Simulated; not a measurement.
# Optical response of YbB12

What colour and refractive index does YbB12 have at this level of theory?

Main program and level: unnamed code; DFT, PBEsol+U, plane-wave PAW, default files, scalar-relativistic, independent-particle optical response without local fields.

### Step 1. The structure

The structure is cubic, space group Fm-3m (No. 225). Conventional cell: a = 7.463 Å, b = 7.463 Å, c = 7.463 Å, α = 90.00°, β = 90.00°, γ = 90.00°. Nearest to Yb lie 24 B at 2.77 Å. B has 7 B at 1.70 to 2.53 Å and 2 Yb at 2.77 Å nearest. Farther neighbours are not listed.

### Step 2. Ground state and bands

The self-consistent density comes first; it also tells whether there is a gap, which decides the occupations and the need for a Drude term.

This step: DFT, PBEsol+U, plane-wave PAW, default files, scalar-relativistic, ground state.

input.yaml

```yaml
crystal:
  lattice:
    - [0.0, 3.73145, 3.73145]
    - [3.73145, 0.0, 3.73145]
    - [3.73145, 3.73145, 0.0]
  atoms:
    - { symbol: Yb, position: [0.0, 0.0, 0.0], spin: 1.0 }
    - { symbol: B, position: [0.5, 0.16148, 0.5] }
    - { symbol: B, position: [0.16148, 0.5, 0.83852] }
    - { symbol: B, position: [0.5, 0.83852, 0.5] }
    - { symbol: B, position: [0.83852, 0.5, 0.16148] }
    - { symbol: B, position: [0.5, 0.16148, 0.83852] }
    - { symbol: B, position: [0.16148, 0.5, 0.5] }
    - { symbol: B, position: [0.5, 0.83852, 0.16148] }
    - { symbol: B, position: [0.83852, 0.5, 0.5] }
    - { symbol: B, position: [0.16148, 0.83852, 0.5] }
    - { symbol: B, position: [0.5, 0.5, 0.16148] }
    - { symbol: B, position: [0.83852, 0.16148, 0.5] }
    - { symbol: B, position: [0.5, 0.5, 0.83852] }
magnetization:
  spin_polarized: true
kpoints:
  mp_grid: { grid: [5, 5, 5] }
  band_path:
    path:
      - [[0.0, 0.0, 0.0], [0.5, 0.0, 0.5], [0.5, 0.25, 0.75], [0.375, 0.375, 0.75], [0.0, 0.0, 0.0], [0.5, 0.5, 0.5], [0.625, 0.25, 0.625], [0.5, 0.25, 0.75], [0.5, 0.5, 0.5], [0.375, 0.375, 0.75]]
      - [[0.625, 0.25, 0.625], [0.5, 0.0, 0.5]]
    npoints: 4
scf:
  occupations: { method: fermi_dirac, width: 0.05 }
  n_extra_bands: 18
hamiltonian:
  xc: pbesol
  pseudopotentials: { kind: paw }
  hubbard: [{ species: Yb, l: f, u_eff: 6 }]
output:
  forces: true
  stress: true
  populations: true
  write_bands: true
  write_density: true
  write_potential: true
  elf: true
  volumetric_format: npy
```

Launch:

```
> dft run input.yaml --threads 8 --pin off --max-ram 16384MiB --backend cpu --events-out ev --progress --plain --runs-dir out
```

Numbers of over 12 decimals in the logs are rounded to 6 here.

What it wrote:

```text
Yb: projections on atomic orbitals take those of the free atom [Kr 4d10] 4f14 5s2 5p6 5d0 6s2, of charge +0.00 (hamiltonian.pseudopotentials.projection_atoms); the dataset's partial waves leave at most 1.5e-4 of an orbital's norm unspanned inside its sphere
B: projections on atomic orbitals take those of the free atom [He] 2s2 2p1, of charge +0.00 (hamiltonian.pseudopotentials.projection_atoms); the dataset's partial waves leave at most 3.0e-9 of an orbital's norm unspanned inside its sphere
scf.n_extra_bands = 18 over 30 filled bands (N_el = 60.0): the run solves 48 bands
Engine: dft, aarch64-unknown-linux-gnu
Pseudopotentials: kind: paw
Pseudopotential: Yb, paw, valence charge 24, recommended cutoff 420 eV (normal), Yb.paw
Pseudopotential: B, paw, valence charge 3, recommended cutoff 420 eV (normal), B.paw
Functional definition: PBEsol
  exchange = pbesol_x
  correlation = pbesol_c
Crystal: 13 atoms, lattice volume = 103.911 Å³
Basis set: ecut = 420 eV, 2085 PW (Γ), exchange–correlation on 72×72×72 points (8 copies of the dense FFT grid, shifted against one another)
Bands: 48, of which v1, the nominal top of the filled ones, is band 30 counted from 1 (29 counted from 0)
Symmetry: 48 space group operations
Space group: Fm-3m (ITA 225), of the structure as read, at distance tolerance 4.7e-5 Å
Magnetic group: BNS 225.116 (UNI 1618), of the structure as read, at distance tolerance 4.7e-5 Å
k-points: 10 of 125
Non-local potential: Yb, projectors of the file, l = 0: 3, l = 1: 2, l = 2: 2, l = 3: 3
Non-local potential: B, projectors of the file, l = 0: 2, l = 1: 2, l = 2: 1
PAW form: soft (Blöchl's): semilocal exchange-correlation on the pseudo side does not see the compensation charge
PAW frozen core: Yb, regenerated for the run's functional, and the local potential with it (the file was generated under x = pbe(κ = 0.804, μ = 0.219515), c = pbe(β = 0.066725))
PAW frozen core: B, regenerated for the run's functional, and the local potential with it (the file was generated under x = pbe(κ = 0.804, μ = 0.219515), c = pbe(β = 0.066725))
PAW one-centre angular grid: Yb, 590 points (default); XC on 64 Gauss nodes
PAW one-centre angular grid: B, 110 points (default); XC on 64 Gauss nodes
Initial density: superposition of atomic densities (chi_scale 0.1, normalization cell)
Initial wavefunctions: pseudopotential atomic-orbital guess
Functional: x = pbesol(κ = 0.804, μ = 0.123457), c = pbesol(β = 0.046)
SCF iter   1: F=—  HF=-15514.186884 eV  |F-HF|=—  |Δ(HF+E_count)|=         —  Δρ=5.46e-2 (↑5.41e-2 ↓5.46e-2)  dr2=1.65e1  dr2_m=3.10e-4  M=0.973 μB ∫|m|=1.002 μB  β_m=0.30  ethr=3.10e-3  ⟨swp⟩=5.8  Hψ=3885  notcnv=0  defer=70
preconditioner: auto → Kerker (q_TF=auto, 2.490 Å⁻¹)  [metal: Δε(μ)=0.010 eV  Ē_g=12.591 eV  σ=0.050 eV  W_gap=0.05  n_scr=26 (ndim 8)  ℏωp=27.7 eV  f_vac=0.000  D(μ)=5.81/eV (n_scr^D=58)]
spin=Collinear: Kerker preconditioning applied to the charge; magnetization (m = ρ↑ − ρ↓) channel mixes plain (no charge-response kernel on spin).
SCF iter   2: F=—  HF=-15512.502298 eV  |F-HF|=—  |Δ(HF+E_count)|=    1.68e0  Δρ=3.63e-2 (↑3.63e-2 ↓3.57e-2)  dr2=8.69e0  dr2_m=3.39e-4  M=0.961 μB ∫|m|=0.973 μB  β_m=0.47  ethr=3.10e-3  ⟨swp⟩=3.0  Hψ=2135  notcnv=0
preconditioner: auto → Resta (q_TF=auto, 2.490 Å⁻¹)  ε∞=5.3  [insulator: Δε(μ)=1.011 eV  Ē_g=13.388 eV  σ=0.050 eV  W_gap=1.00  n_scr=26 (ndim 8)  ℏωp=27.7 eV  f_vac=0.000  D(μ)=0.00/eV (n_scr^D=0)  ε∞_Penn≈5.3]
spin=Collinear: Resta preconditioning applied to the charge; magnetization (m = ρ↑ − ρ↓) channel mixes plain (no charge-response kernel on spin).
SCF iter   3: F=—  HF=-15510.708105 eV  |F-HF|=—  |Δ(HF+E_count)|=    1.79e0  Δρ=2.05e-2 (↑1.83e-2 ↓2.05e-2)  dr2=2.40e0  dr2_m=1.96e-3  M=0.997 μB ∫|m|=1.011 μB  β_m=0.48  ethr=3.10e-3  ⟨swp⟩=3.1  Hψ=2125  notcnv=0
SCF iter   4: F=—  HF=-15509.827180 eV  |F-HF|=—  |Δ(HF+E_count)|=   8.81e-1  Δρ=3.75e-3 (↑3.75e-3 ↓3.70e-3)  dr2=3.47e-2  dr2_m=1.05e-3  M=0.999 μB ∫|m|=1.018 μB  β_m=0.74  ethr=3.10e-3  ⟨swp⟩=3.1  Hψ=2326  notcnv=0
SCF iter   5: F=—  HF=-15509.911160 eV  |F-HF|=—  |Δ(HF+E_count)|=   8.40e-2  Δρ=4.31e-3 (↑2.08e-3 ↓4.31e-3)  dr2=2.90e-2  dr2_m=3.11e-3  M=0.960 μB ∫|m|=0.969 μB  β_m=0.87  ethr=5.78e-5  ⟨swp⟩=2.2  Hψ=2186  notcnv=0
SCF iter   6: F=—  HF=-15509.922157 eV  |F-HF|=—  |Δ(HF+E_count)|=   1.10e-2  Δρ=2.09e-3 (↑5.14e-4 ↓2.09e-3)  dr2=4.89e-3  dr2_m=7.62e-4  M=0.959 μB ∫|m|=0.959 μB  β_m=0.93  ethr=4.83e-5  ⟨swp⟩=2.1  Hψ=1312  notcnv=0
SCF iter   7: F=—  HF=-15509.941376 eV  |F-HF|=—  |Δ(HF+E_count)|=   1.92e-2  Δρ=1.67e-3 (↑2.55e-4 ↓1.67e-3)  dr2=3.15e-3  dr2_m=8.29e-4  M=0.944 μB ∫|m|=0.944 μB  β_m=0.97  ethr=8.15e-6  ⟨swp⟩=2.2  Hψ=1843  notcnv=0
SCF iter   8: F=—  HF=-15509.950522 eV  |F-HF|=—  |Δ(HF+E_count)|=   9.15e-3  Δρ=7.65e-4 (↑1.61e-4 ↓7.65e-4)  dr2=5.55e-4  dr2_m=1.88e-4  M=0.933 μB ∫|m|=0.933 μB  β_m=0.84  ethr=5.25e-6  ⟨swp⟩=2.2  Hψ=2075  notcnv=0
SCF iter   9: F=—  HF=-15509.948716 eV  |F-HF|=—  |Δ(HF+E_count)|=   1.81e-3  Δρ=3.68e-4 (↑5.53e-5 ↓3.68e-4)  dr2=9.22e-5  dr2_m=3.61e-5  M=0.935 μB ∫|m|=0.935 μB  β_m=0.92  ethr=9.24e-7  ⟨swp⟩=2.1  Hψ=1509  notcnv=0
SCF iter  10: F=—  HF=-15509.340158 eV  |F-HF|=—  |Δ(HF+E_count)|=         —  Δρ=8.25e-2 (↑4.83e-2 ↓8.25e-2)  dr2=1.30e0  dr2_m=4.07e0  M=-0.385 μB ∫|m|=0.488 μB  β_m=0.92  ethr=1.54e-7  ⟨swp⟩=2.2  Hψ=1525  notcnv=0
[...]
SCF iter  17: F=—  HF=-15510.273138 eV  |F-HF|=—  |Δ(HF+E_count)|=   2.09e-3  Δρ=8.08e-4 (↑8.08e-4 ↓7.77e-4)  dr2=8.16e-6  dr2_m=5.97e-4  M=-0.000 μB ∫|m|=0.005 μB  β_m=0.94  ethr=3.72e-8  ⟨swp⟩=2.7  Hψ=1744  notcnv=0
SCF iter  18: F=—  HF=-15510.273037 eV  |F-HF|=—  |Δ(HF+E_count)|=   1.01e-4  Δρ=8.82e-4 (↑2.90e-4 ↓8.82e-4)  dr2=3.44e-4  dr2_m=3.26e-4  M=0.000 μB ∫|m|=0.003 μB  β_m=0.92  ethr=1.36e-8  ⟨swp⟩=3.2  Hψ=1805  notcnv=0
Initial density: handed on by an earlier stage of this run
SCF iter   1: F=—  HF=-15510.273696 eV  |F-HF|=—  |Δ(HF+E_count)|=         —  Δρ=8.12e-4 (↑8.12e-4 ↓3.60e-4)  dr2=2.27e-4  dr2_m=3.26e-4  M=0.000 μB ∫|m|=0.003 μB  ethr=1.67e-6  ⟨swp⟩=8.2  Hψ=5270  notcnv=0  defer=148
iteration 1: the SCF starts in the orbital order of the open f shells that the search before it chose, by its bands or by converging an SCF in each of two, with that order's moments; the next order that was found lies 245 meV higher
preconditioner: auto → Kerker (q_TF=auto, 2.490 Å⁻¹)  [metal: Δε(μ)=0.030 eV  Ē_g=12.914 eV  σ=0.050 eV  W_gap=0.14  n_scr=26 (ndim 8)  ℏωp=27.7 eV  f_vac=0.000  D(μ)=1.68/eV (n_scr^D=14)]
spin=Collinear: Kerker preconditioning applied to the charge; magnetization (m = ρ↑ − ρ↓) channel mixes plain (no charge-response kernel on spin).
SCF iter   2: F=—  HF=-15510.274895 eV  |F-HF|=—  |Δ(HF+E_count)|=   1.20e-3  Δρ=1.32e-3 (↑1.28e-3 ↓1.32e-3)  dr2=7.10e-3  dr2_m=5.18e-7  M=0.000 μB ∫|m|=0.001 μB  β_m=0.30  ethr=3.78e-7  ⟨swp⟩=3.3  Hψ=2375  notcnv=0
SCF iter   3: F=—  HF=-15510.274998 eV  |F-HF|=—  |Δ(HF+E_count)|=   1.02e-4  Δρ=1.28e-3 (↑1.28e-3 ↓1.25e-3)  dr2=5.24e-3  dr2_m=2.85e-7  M=0.000 μB ∫|m|=0.001 μB  β_m=0.20  ethr=3.78e-7  ⟨swp⟩=3.1  Hψ=1831  notcnv=0
SCF iter   4: F=—  HF=-15510.273746 eV  |F-HF|=—  |Δ(HF+E_count)|=   1.25e-3  Δρ=9.34e-5 (↑9.34e-5 ↓7.24e-5)  dr2=5.60e-5  dr2_m=2.83e-7  M=0.000 μB ∫|m|=0.001 μB  β_m=0.50  ethr=3.78e-7  ⟨swp⟩=2.3  Hψ=1612  notcnv=0
SCF iter   5: F=—  HF=-15510.273719 eV  |F-HF|=—  |Δ(HF+E_count)|=   2.62e-5  Δρ=2.25e-4 (↑2.25e-4 ↓2.21e-4)  dr2=1.64e-4  dr2_m=4.98e-9  M=0.000 μB ∫|m|=0.000 μB  β_m=0.75  ethr=9.33e-8  ⟨swp⟩=2.1  Hψ=1664  notcnv=0
SCF iter   6: F=—  HF=-15510.273707 eV  |F-HF|=—  |Δ(HF+E_count)|=   1.28e-5  Δρ=6.53e-5 (↑6.53e-5 ↓5.93e-5)  dr2=1.08e-5  dr2_m=9.65e-9  M=0.000 μB ∫|m|=0.000 μB  β_m=0.87  ethr=9.33e-8  ⟨swp⟩=2.1  Hψ=956  notcnv=0
SCF iter   7: F=—  HF=-15510.273706 eV  |F-HF|=—  |Δ(HF+E_count)|=   6.76e-7  Δρ=1.51e-5 (↑1.38e-5 ↓1.51e-5)  dr2=8.52e-7  dr2_m=5.68e-10  M=0.000 μB ∫|m|=0.000 μB  β_m=0.94  ethr=1.80e-8  ⟨swp⟩=2.0  Hψ=1349  notcnv=0
SCF iter   8: F=-15510.273706 eV  HF=-15510.273706 eV  |F-HF|=1.70e-8  |Δ(HF+E_count)|=   1.28e-8  Δρ=2.30e-6 (↑2.07e-6 ↓2.30e-6)  dr2=2.83e-8  dr2_m=1.98e-11  M=0.000 μB ∫|m|=0.000 μB  ethr=1.67e-10  ⟨swp⟩=10.2  Hψ=6410  notcnv=0
SCF 1 converged in 8 iterations: F = -15510.273706 eV  dr2 = 2.83e-8
  greatest PAW one-centre occupation: 0.996 electrons in one spin orbital (limit 2), on the Yb atom at site 0 (counted from 0), in its partial waves of l = 0
NSCF: frozen V_eff on 42 k-points
SCF converged after 26 iterations (18 of them in the search for the orbital order of the open f shells)
Magnetization: 0.0000 μB (30.0000 up, 30.0000 down)
Absolute magnetization: 0.0000 μB (∫|ρ↑−ρ↓|, with the PAW one-centre terms)
Spin contamination: 0.0000 ħ² per cell (⟨S²⟩ above its minimum at these occupations)
Per-site moments (μB) at R_I (Å): [(1.0244436404626399e-6, 1.143749), (5.788739614616354e-8, 0.703016), (5.7887396031335654e-8, 0.703016), (5.788739619395154e-8, 0.703016), (5.788739601875548e-8, 0.703016), (5.788739619241088e-8, 0.703016), (5.788739612124784e-8, 0.703016), (5.788739617252598e-8, 0.703016), (5.7887396125200715e-8, 0.703016), (5.788739611768976e-8, 0.703016), (5.78873961851288e-8, 0.703016), (5.78873961565757e-8, 0.703016), (5.78873961896469e-8, 0.703016)]
Free energy (F): -15510.273706 eV
Harris-Foulkes:  -15510.273706 eV  (|F-HF|=1.70e-8)
Internal energy: -15510.259022 eV  (E = F + TS)
E sigma→0 (E₀):  -15510.266364 eV
Entropy (-TS):   -0.014684 eV (-1.130 meV/atom)
Fermi energy:    10.642779 eV
--- Per-component energies (eV) ---
  E_band       = 191.248065
  E_kinetic    = 953.317981
  E_local      = -6797.380239  (includes V_loc(G=0)·N_el)
  E_nonlocal   = 689.804326
  E_hartree    = 2985.007478
  E_xc         = -552.140246
  E_vxc        = -668.171170  (∫ρ·V_xc dr)
  E_hubbard    = 0.697611  (on-site DFT+U / exact-exchange correction)
  E_vhub       = -39.892380  (the Hubbard potential's part of the band-sum identity)
  E_paw        = -8141.232440  (= ΣΔE_a)
  E_vpaw       = 83.570083  (= ΣTr[D̂ρ^β])
  E_aug_tail   = -0.000029  (compensation charges beyond the density's cutoff)
  E_ewald      = -4649.639188
  E_core_change = 1.305725  (= ΣΔE_core)
  E_smearing   = -0.014684  (= −TS)
  E_closure    = 0.000000  (closes the sum)
  Σ components = -15510.273706   (vs F -15510.273706, Δ=0.00e0)
--- Forces (eV/Å), atoms counted from 1 ---
  atom   1  Yb     0.00000000     0.00000000    -0.00000000
  atom   2  B      0.25592446     0.00000000     0.25592446
  atom   3  B     -0.25592446    -0.00000000     0.25592446
  atom   4  B     -0.25592446    -0.00000000    -0.25592446
  atom   5  B      0.25592446     0.00000000    -0.25592446
  atom   6  B      0.00000000    -0.25592446     0.25592446
  atom   7  B     -0.00000000     0.25592446     0.25592446
  atom   8  B     -0.00000000     0.25592446    -0.25592446
  atom   9  B      0.00000000    -0.25592446    -0.25592446
  atom  10  B     -0.25592446     0.25592446    -0.00000000
  atom  11  B      0.25592446     0.25592446    -0.00000000
  atom  12  B      0.25592446    -0.25592446     0.00000000
  atom  13  B     -0.25592446    -0.25592446    -0.00000000
  max |Σ_I F_I| component: 4.00e-16 eV/Å
--- Stress (GPa, compression-positive) ---
       -0.742535      -0.000000       0.000000
       -0.000000      -0.742535      -0.000000
       -0.000000      -0.000000      -0.742535
  P = ⅓ Tr σ = -0.7425 GPa (-7.425 kbar)
--- Band table (eV; the first three rows and the last of 20) ---
  k-point 0 ↑: bands = [... 26 lower, 10.1004, 10.1004, 10.6419, 10.6419, 14.5628, 14.5628, 14.5628, 16.4646, ... 14 higher]
  k-point 1 ↑: bands = [... 26 lower, 9.6466, 9.6567, 10.5116, 10.5116, 14.5015, 14.5342, 14.5342, 15.8166, ... 14 higher]
  k-point 2 ↑: bands = [... 26 lower, 9.5472, 9.5813, 10.5346, 10.5346, 13.5501, 13.5501, 14.4100, 14.8646, ... 14 higher]
  k-point 9 ↓: bands = [... 26 lower, 9.5742, 9.7496, 9.9001, 10.1579, 11.0708, 12.3487, 13.5642, 14.7699, ... 14 higher]
Occupation matrices written to <dir>
--- Löwdin populations: 13 sites ---
  site symbol       q [e]    m [muB]
     0     Yb     23.7069     0.0000
     1      B      3.0099     0.0000
     2      B      3.0099     0.0000
     3      B      3.0099     0.0000
     4      B      3.0099     0.0000
     5      B      3.0099     0.0000
     6      B      3.0099     0.0000
     7      B      3.0099     0.0000
     8      B      3.0099     0.0000
     9      B      3.0099     0.0000
    10      B      3.0099     0.0000
    11      B      3.0099     0.0000
    12      B      3.0099     0.0000
  spilling = 0.002899 (of n_electrons = 60.000000)
```

Wall time 19 s (8 threads of Arm Neoverse V1, shared host); peak memory 0.74 GiB; 2.1 min of CPU time.

The column dr2 measures how far the density is from self-consistency, as an energy; F and HF (Harris–Foulkes) agree once it is small.

Read-outs, printed or worked out from the files:

- free energy: -15510.2737 eV
- Fermi energy: 10.64 eV
- electrons: 60
- symmetry operations: 48
- pressure: -0.7425 GPa
- volume: 103.9 Å³
- gap on the path: 0 eV

There are states at the Fermi level within the smearing, so the occupations stay smeared and the carriers get a Drude term. The cell is left with a pressure of -0.7 GPa and forces up to 0.36 eV/Å, as it stands unrelaxed at this level.

Both spins together. The electronic bands at the labelled points (eV, zero at the Fermi level; # counts the bands kept):

```
    point    #47    #48    #49    #50    #51    #52    #53    #54
        Γ   0.00   0.00   0.00   0.00   3.92   3.92   3.92   3.92
  halfway  -0.63  -0.63  -0.56  -0.56   2.46   2.46   2.46   2.46
        X  -0.52  -0.52  -0.47  -0.47  -0.47  -0.47  -0.23  -0.23
  halfway  -0.60  -0.60  -0.51  -0.51  -0.40  -0.40   0.64   0.64
        W  -0.58  -0.58  -0.58  -0.58  -0.29  -0.29   2.18   2.18
  halfway  -0.71  -0.71  -0.49  -0.49  -0.02  -0.02   1.38   1.38
        K  -0.71  -0.71  -0.44  -0.44   0.28   0.28   0.92   0.92
  halfway  -0.60  -0.60  -0.30  -0.30   2.74   2.74   3.50   3.50
        Γ   0.00   0.00   0.00   0.00   3.92   3.92   3.92   3.92
  halfway  -0.11  -0.11  -0.11  -0.11   3.70   3.70   3.70   3.70
        L  -0.14  -0.14  -0.14  -0.14   2.67   2.67   2.67   2.67
  halfway  -0.57  -0.57  -0.49  -0.49   1.75   1.75   1.85   1.85
        U  -0.71  -0.71  -0.44  -0.44   0.28   0.28   0.92   0.92
  halfway  -0.71  -0.71  -0.49  -0.49  -0.02  -0.02   1.38   1.38
        W  -0.58  -0.58  -0.58  -0.58  -0.29  -0.29   2.18   2.18
  halfway  -0.61  -0.61  -0.55  -0.55   1.27   1.27   2.26   2.26
        L  -0.14  -0.14  -0.14  -0.14   2.67   2.67   2.67   2.67
  halfway  -0.57  -0.57  -0.49  -0.49   1.75   1.75   1.85   1.85
        K  -0.71  -0.71  -0.44  -0.44   0.28   0.28   0.92   0.92
jump to U  -0.71  -0.71  -0.44  -0.44   0.28   0.28   0.92   0.92
  halfway  -0.57  -0.57  -0.46  -0.46  -0.26  -0.26   0.21   0.21
        X  -0.52  -0.52  -0.47  -0.47  -0.47  -0.47  -0.23  -0.23
```

ELF of down spins in the ac plane at fractional y = 0.500, with atoms of B within 0.2 Å of it. It is the smooth field of the valence electrons, not physical close to the nuclei.

Ten even steps from '_' (0.04) to '@' (0.95), each cell a mean:
```
@@##==++**++++##@@%%++::::++%%
##--__::####::..==**++..__::++
++--____**%%==____--==::____::
++**==::==****--::++**==::..::
++##%%##==------++##%%**==++++
**==**##++::....::**##++--**%%
@@--__--==::______::++::__==@@
@@**____----..____..----__..##
@@%%--::++**--..__..--**==::++
**##++++##%%**--::::--**%%##++
==----==**##++--==++====**##**
--..__..==++::__--####::__::++
++::____--++--____**%%==____==
%%**::..--##%%**--==##**----##
@@%%++--==**@@@@@@**++++++##@@
```
Atoms in or near the plane, at fractional coordinates: B at (0.16, 0.84), B at (0.84, 0.16), B at (0.16, 0.50), B at (0.84, 0.50), B at (0.50, 0.16), B at (0.50, 0.84).

ELF in the ac plane at fractional y = 0.500, with atoms of B within 0.2 Å of it. It is the smooth field of the valence electrons, not physical close to the nuclei.

Ten even steps from '0' (0.04) to '9' (0.95), each cell a mean:
```
974565579852258
730277214651025
530068400342002
564246632564212
578743335786455
646752112675368
930342000252049
960033100133017
983256310136425
675578632236875
433467534544676
310145203772025
520035300684004
862137863476337
985346999655579
```
Atoms in or near the plane, at fractional coordinates: B at (0.16, 0.84), B at (0.84, 0.16), B at (0.16, 0.50), B at (0.84, 0.50), B at (0.50, 0.16), B at (0.50, 0.84).

(Part 1 of 2 ends here.)

[Logs are printed without paths, hosts, clocks, repeated set-up lines and the standing remarks that a program may print on its own settings, such as how far it seeks lower states.]

[Hosts, paths, dates, database ids (printed as entryN), source tags and the programs' standing remarks are cut or masked in the printed files.]
